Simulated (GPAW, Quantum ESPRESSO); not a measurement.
ZrCl (P-3m1), Cl K edge of atom 3, with 3 Zr at 2.64 Å (pyramidal, site symmetry 3m). Method: Quantum ESPRESSO XSpectra, LDA, excited-electron core hole (neutral cell), 12-atom cell with 5.8 Å between holes, 6×6×3 k points, dipole transitions, Lorentzian half width 0.32 eV up to 4 eV, rising linearly to 2.5 eV at 25 eV.

```
Zr Cl
1.0
     3.34721    0.00000    0.00000
    -1.67361    2.89877    0.00000
     0.00000    0.00000    9.56815
Zr Cl
2 2
Direct
  0.33333 0.66667 0.36887
  0.66667 0.33333 0.63113
  0.33333 0.66667 0.81905
  0.66667 0.33333 0.18095
```

Energy from the energy zero of the input (xe0, at the border of filled and empty states); a common scale on which the isotropic spectrum has a mean of 1 over the first 20 eV.

```csv
E (eV),curve 1,curve 2
-2.0,0.04,0.04
-1.5,0.05,0.06
-1.0,0.07,0.08
-0.5,0.11,0.13
0.0,0.21,0.33
0.5,0.35,0.68
1.0,0.58,0.92
1.5,0.95,0.80
2.0,1.84,0.78
2.5,1.65,1.25
3.0,1.24,1.15
3.5,0.97,1.05
4.0,0.65,0.69
4.5,0.77,0.61
5.0,1.29,0.80
5.5,1.93,1.01
6.0,1.98,1.05
6.5,1.32,1.03
7.0,1.02,1.18
7.5,0.96,1.40
8.0,0.98,1.50
8.5,0.91,1.47
9.0,0.80,1.41
9.5,0.72,1.28
10.0,0.68,1.11
10.5,0.68,1.00
11.0,0.70,0.95
11.5,0.73,0.90
12.0,0.78,0.85
12.5,0.84,0.83
13.0,0.89,0.82
13.5,0.94,0.81
14.0,0.99,0.80
14.5,1.02,0.82
15.0,1.04,0.85
15.5,1.06,0.89
16.0,1.08,0.93
16.5,1.10,0.96
17.0,1.12,0.99
17.5,1.12,1.03
18.0,1.12,1.06
18.5,1.10,1.10
19.0,1.07,1.13
19.5,1.05,1.14
20.0,1.03,1.13
20.5,1.03,1.11
21.0,1.03,1.09
21.5,1.03,1.07
22.0,1.05,1.06
22.5,1.07,1.04
23.0,1.08,1.04
23.5,1.09,1.03
24.0,1.10,1.04
24.5,1.11,1.04
25.0,1.11,1.04
25.5,1.12,1.04
26.0,1.12,1.03
26.5,1.12,1.02
27.0,1.13,1.02
27.5,1.13,1.01
28.0,1.13,1.00
28.5,1.12,1.00
29.0,1.12,0.99
29.5,1.10,0.98
30.0,1.09,0.97
30.5,1.07,0.97
31.0,1.05,0.96
31.5,1.03,0.96
32.0,1.01,0.96
```

Question: The curves are for the electric vector along different Cartesian axes of the cell as given, averaged over the symmetry-equivalent atoms. Which is which?

Curve 1: along z (c), main maxima 2.1 eV (2.01), 5.8 eV (2.13) and 17.4 eV (1.12). Curve 2: along x (⊥ c) (the other in-plane axis gives the same curve within 3 %), main maxima 1.2 eV (0.96), 2.5 eV (1.28), 8.0 eV (1.50) and 19.5 eV (1.14). A K edge sees empty p states; the first features are Cl p mixed into the empty d states of the Zr neighbours, and the broad ones above probably into the cations' higher empty bands. Each direction probes the empty orbitals that point along it. The unit cell's mesh shows no gap over 0.35 eV. That is right for a metallic compound; for a small-gap or correlated insulator it would be the fault of the functional or of the assumed magnetic order, and the hole would be screened too well. The holes are only 5.8 Å apart, so the shape is probably not converged with cell size; no larger cell was run here.

What the underlying runs cost (LDA, ZrCl, cutoff 51 Ry), on shared hosts:

| program | run | atoms | k-mesh | core hole | hardware | wall time |
| --- | --- | --- | --- | --- | --- | --- |
| Quantum ESPRESSO's pw.x | SCF | 4 | 9×9×3 | – | 4 MPI ranks of Arm Neoverse V2 | 15 s |
| Quantum ESPRESSO's pw.x | SCF | 12 | 5×5×3 | XCH | 4 MPI ranks of Arm Neoverse V2 | 74 s |
| Quantum ESPRESSO's xspectra.x | a stored spectrum broadened anew | 12 | 6×6×3 | XCH | 1 thread of Arm Neoverse V2 | 3.6 s |

Each time is that of one step. Some steps read the files of earlier runs, which need not all be listed here.

[Banner, clock and machine lines of the logs are left out without a mark of their own.]

[Logs are printed without paths, hosts, clocks, repeated set-up lines and the standing remarks that a program may print on its own settings, such as how far it seeks lower states.]

[Hosts, paths, dates, database ids (printed as entryN), source tags and the programs' standing remarks are cut or masked in the printed files.]

[Lists of maxima count a maximum above −3 eV only where it reaches 4 % of the highest in the window and stands out from its surroundings by 2 % of it (1.5 % where it reaches 55 %); shoulders and weaker maxima are passed over, and of the rest the first, up to two pre-edge ones and the few strongest are named.]

[This study's Quantum ESPRESSO runs used version 7.5.]
